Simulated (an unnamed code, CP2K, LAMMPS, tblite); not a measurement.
# tblite runs on liquid tetrahydrofuran spread through a cell built with a gap at 340 K (104 atoms)

Wanted: tblite inputs and outputs for liquid tetrahydrofuran spread through a cell built with a gap at 340 K (104 atoms), checked against a plane-wave reference.

Program: tblite 0.8.0. Level of theory: the method is named at each step. Results are calculated unless marked as measured.

## 1. Set-up

The cell holds 104 atoms: 32 C, 8 O and 64 H. Its edges and angles: a = 9.548 Å, b = 9.548 Å, c = 23.807 Å, α = 90.0°, β = 90.0°, γ = 90.0°. 8 tetrahydrofuran placed at random, at 0.89 g/cm³, as a film with 12 Å of vacuum; overlaps pushed apart, then 10 ps at 380 K with MMFF94 bonds, angles, torsions, charges and radii (Halgren, J. Comput. Chem. 17, 490 (1996)) in harmonic and 12-6 forms. Snapshot after 20 ps at 340 K and fixed volume. The structure's axis is c.

The yardstick, on the same geometry:

| Item | Value |
| --- | --- |
| method | Kohn-Sham DFT, PBE, PAW, plane waves (unnamed code); cutoff 420 eV, Γ point, fermi-dirac smearing of 0.05 eV; PAW set soft_2 |
| r.m.s. force component | 1.01 eV/Å |
| longest force | 4.051 eV/Å |
| gap (highest filled to lowest empty level) | 3.632 eV |
| SCF cycles | 10 |
| time | 13 s on 4 threads of Arm Neoverse V2, shared host |
| CPU time | 51 s |

## 2. GFN1-xTB

Method: GFN1-xTB tight binding, diagonalisation.

run.py

```python
import numpy as np
from ase.io import read
from tblite.ase import TBLite

atoms = read("structure.xyz")
atoms.calc = TBLite(method="GFN1-xTB", electronic_temperature=580, accuracy=1.0, max_iterations=250, mixer_damping=0.4, verbosity=1)
energy = atoms.get_potential_energy()
forces = atoms.get_forces()
print(f"energy {energy:.6f} eV")
print("forces (eV/A)")
for i, (a, f) in enumerate(zip(atoms, forces)):
    print(f"{i:4d} {a.symbol:2s} {f[0]:10.5f} {f[1]:10.5f} {f[2]:10.5f}")
print("charges (e)")
print(np.array2string(atoms.get_charges(), precision=4, suppress_small=True, max_line_width=110, threshold=100000))
```

structure.xyz

```xyz
104
Lattice="9.54767 0.00000 0.00000 0.00000 9.54767 0.00000 0.00000 0.00000 23.80678" Properties=species:S:1:pos:R:3 pbc="T T T"
C 2.42434 2.33555 19.30158
C 1.23089 2.68519 18.36122
C 0.90550 4.02998 18.75451
O 1.33085 4.23659 20.10411
C 2.53777 3.49893 20.17339
H 2.25373 1.39549 19.83676
H 3.37777 2.16045 18.79450
H 1.55283 2.67268 17.36966
H 0.47137 1.98706 18.67880
H 9.36483 4.22924 18.60238
H 1.43435 4.70347 18.05744
H 3.39849 4.11906 19.94532
H 2.67440 3.15923 21.20851
C 8.57553 0.89328 8.70900
C 8.41054 0.78797 10.16978
C 8.83350 2.10173 10.76685
O 8.59500 3.03272 9.70055
C 8.08993 2.32371 8.51426
H 0.09758 0.85919 8.47688
H 8.12631 0.09385 8.27286
H 7.35973 0.71292 10.25739
H 8.90292 9.52008 10.66734
H 0.34200 2.03346 10.84089
H 8.25845 2.39226 11.68722
H 7.01105 2.39226 8.53402
H 8.48205 2.71564 7.56341
C 5.46184 3.49302 16.68427
C 6.87728 3.88285 17.09493
C 7.11903 4.89738 16.03339
O 6.27368 4.64523 14.89662
C 5.32130 3.62869 15.22872
H 5.21351 2.44277 16.94352
H 4.86339 4.29025 17.20421
H 6.93743 4.21873 18.08530
H 7.45520 2.98804 16.95733
H 8.09662 4.94388 15.59439
H 6.86468 5.85540 16.34574
H 4.32042 3.96219 15.03065
H 5.62052 2.64709 14.71402
C 6.56183 5.56324 11.04135
C 5.11975 5.75209 11.04920
C 5.01606 7.23112 11.08563
O 5.98687 7.68903 11.99338
C 6.96445 6.68050 12.01671
H 6.93400 4.57209 11.19585
H 6.90258 5.93397 10.12479
H 4.70824 5.46050 10.12002
H 4.75188 5.41592 11.96338
H 4.00028 7.55937 11.36536
H 5.22840 7.73438 10.12264
H 7.92972 7.03806 11.82983
H 7.03997 6.28905 13.02540
C 7.84723 0.72706 22.22839
C 8.68313 1.42193 21.24112
C 8.01126 2.79861 21.27564
O 6.64957 2.67564 21.60251
[... 44 atom lines left out ...]
H 1.77997 1.37410 3.97383
H 1.42155 3.05239 4.33545
H 8.27353 2.98365 2.48805
H 8.79846 1.50586 1.43674
```

Run with:

```
> OMP_NUM_THREADS=1 python run.py > output.txt
```

Log:

```text
------------------------------------------------------------
  cycle        total energy    energy error   density error
------------------------------------------------------------
      1     -138.9212151405  -1.4047198E+02   5.7549842E-01
      2     -139.6877265235  -7.6651138E-01   3.3670132E-01
      3     -139.6949615578  -7.2350342E-03   7.1033003E-02
      4     -139.7095424724  -1.4580915E-02   6.1381794E-03
      5     -139.7100436059  -5.0113351E-04   2.0645726E-03
      6     -139.7101187992  -7.5193313E-05   3.6100959E-04
      7     -139.7101210791  -2.2798561E-06   3.6615655E-05
      8     -139.7101210933  -1.4203124E-08   1.4857968E-05
------------------------------------------------------------
energy -3801.706037 eV
forces (eV/A)
   0 C     0.34454   -1.77964   -1.64556
   1 C     1.37721   -2.64868    1.82867
   2 C    -1.45404    3.06294    0.05254
   3 O    -0.27099   -0.15333   -0.90366
   4 C     0.17749    0.99359    2.60747
   5 H    -0.30551    0.15118    0.12789
   6 H    -0.08814    0.09953   -0.41200
   7 H     0.03874   -0.59033   -1.77371
   8 H    -0.57475   -0.33299   -0.71359
   9 H     0.55018    0.11996    0.60983
  10 H     0.07176    0.42767    0.28000
  11 H     0.31092    0.44663   -0.34649
  12 H    -0.07592    0.22911    0.22874
  13 C     2.65196    2.16755    0.59945
  14 C    -0.51439   -0.60445    1.61106
  15 C    -0.89577    0.59995   -0.97282
  16 O    -0.61526   -0.06393   -1.20523
  17 C     0.66985    0.26445    0.56435
  18 H     0.12289    0.00591   -0.30183
  19 H    -1.69144   -1.88669   -1.78311
  20 H    -1.47793   -0.50744    0.82149
  21 H     0.22472   -0.58264    0.06781
  22 H     1.31754    0.32667    1.04853
  23 H     0.70832   -0.18266   -0.71061
[...]
96 H     0.36608   -0.64826    0.37504
  97 H     1.54318    0.12295   -0.15617
  98 H    -0.05008   -0.10479    0.34930
  99 H    -0.82239    1.46063   -1.15524
 100 H     1.77645   -1.39022   -0.18980
 101 H     0.97215    0.92460    0.13984
 102 H     1.10029   -1.30620   -0.34283
 103 H     0.05806    0.75579   -0.07800
charges (e)
[-0.0639 -0.0723  0.1991 -0.473   0.1964  0.0284  0.0325  0.0416  0.0346  0.0163  0.0116  0.0174  0.0295
 -0.0669 -0.0605  0.1879 -0.4847  0.1902  0.027   0.0408  0.0397  0.0323  0.0262  0.0268  0.0231  0.0214
 -0.0508 -0.0723  0.185  -0.4764  0.1959  0.0292  0.0264  0.0364  0.0302  0.029   0.0264  0.0303  0.0187
 -0.0715 -0.0687  0.2002 -0.4711  0.1898  0.0456  0.0313  0.0314  0.0487  0.0144  0.0034  0.0136  0.0225
 -0.0526 -0.0592  0.2034 -0.4766  0.1849  0.0264  0.0353  0.0395  0.0239  0.0136  0.0124  0.0348  0.014
 -0.076  -0.0712  0.2044 -0.463   0.2088  0.034   0.026   0.0284  0.0407  0.0317  0.0094  0.0131  0.0136
 -0.0744 -0.0688  0.1904 -0.4773  0.1916  0.0337  0.0362  0.0374  0.0238  0.0232  0.0237  0.0252  0.0326
 -0.0571 -0.0605  0.1871 -0.4623  0.2051  0.0358  0.0183  0.0353  0.0207  0.0287  0.0269  0.0104  0.0154]
```

Banners, paths, timers and routine set-up lines are dropped from the logs unmarked, and long logs keep their key lines alone; longer cuts are marked.

Numbers from this run, and their distance from the reference:

```yaml
r_m_s_force_component: 1.024 eV/Å
r_m_s_difference_of_force_components: 219.5 meV/Å
longest_difference_of_force_vectors: 979.3 meV/Å
force_difference_over_r_m_s_force: 21.73 %
slope_of_forces_against_the_reference_s: 0.9906
correlation_of_force_components: 0.9768
```

Length of the force difference by element (eV/Å):

```
element  atoms  mean  most
      C     32  0.50  0.79
      H     64  0.16  0.27
      O      8  0.74  0.98
```

The surroundings of O43, one of the 8 O atoms, nearest first, numbered as they follow in the input and with coordinates relative to it.

```
atom      x      y      z  distance (Å)  Mulliken charge (e)     Fx     Fy  Fz (eV/Å)
 O43   0.00   0.00   0.00          0.00                -0.47   0.00  -0.08       0.03
 C44   0.98  -1.01   0.02          1.40                 0.19   0.05  -1.32       1.57
 C42  -0.97  -0.46  -0.91          1.41                 0.20  -1.07   2.27      -0.46
 H50  -0.76   0.05  -1.87          2.02                 0.00  -0.11  -0.39      -0.29
 H52   1.05  -1.40   1.03          2.03                 0.02  -0.23  -0.36       0.75
 H51   1.94  -0.65  -0.16          2.06                 0.01   1.66   1.01      -0.78
 H49  -1.99  -0.13  -0.63          2.09                 0.01   0.22   0.08       0.32
 C41  -0.87  -1.94  -0.94          2.32                -0.07  -0.64   0.46      -0.99
 C40   0.57  -2.13  -0.95          2.40                -0.07   1.47   0.94       0.71
```

Atoms are counted from 1 here, from 0 in the log.

Forces lie 22 % from the reference's.

## 3. Results

```
force difference from the reference : tblite GFN1-xTB, 22 %
```

In words: Tight binding differs by 22 % (tblite GFN1-xTB); it is another model, with fitted parameters of its own, and the xTB methods hold dispersion. Periodic xTB results under one method name differ between programs and library versions. The network of contacts between molecules at the start is that of the classical potential that made the cell, and needn't be the one that DFT or experiment would give. The reference's PBE has no dispersion term, which matters for the binding between molecules or layers. The density was typed from a rule of thumb and may lie off the real one at this temperature. The electronic-structure runs sample only Γ, in a cell whose shortest periodic width is 10 Å.

[Also dropped from logs without a mark: logging warnings of Python, and SIESTA's first energy breakdown and zero terms.]

[Logs are printed without paths, hosts, clocks, repeated set-up lines and the standing remarks that a program may print on its own settings, such as how far it seeks lower states.]

[Hosts, paths, dates, database ids (printed as entryN), source tags and the programs' standing remarks are cut or masked in the printed files.]

[The MMFF94 radii named for the starting cell were scaled by 0.96; in molecules described by MMFF94, hydrogen bound to N, O or S took a small fixed 12-6 site in their place.]
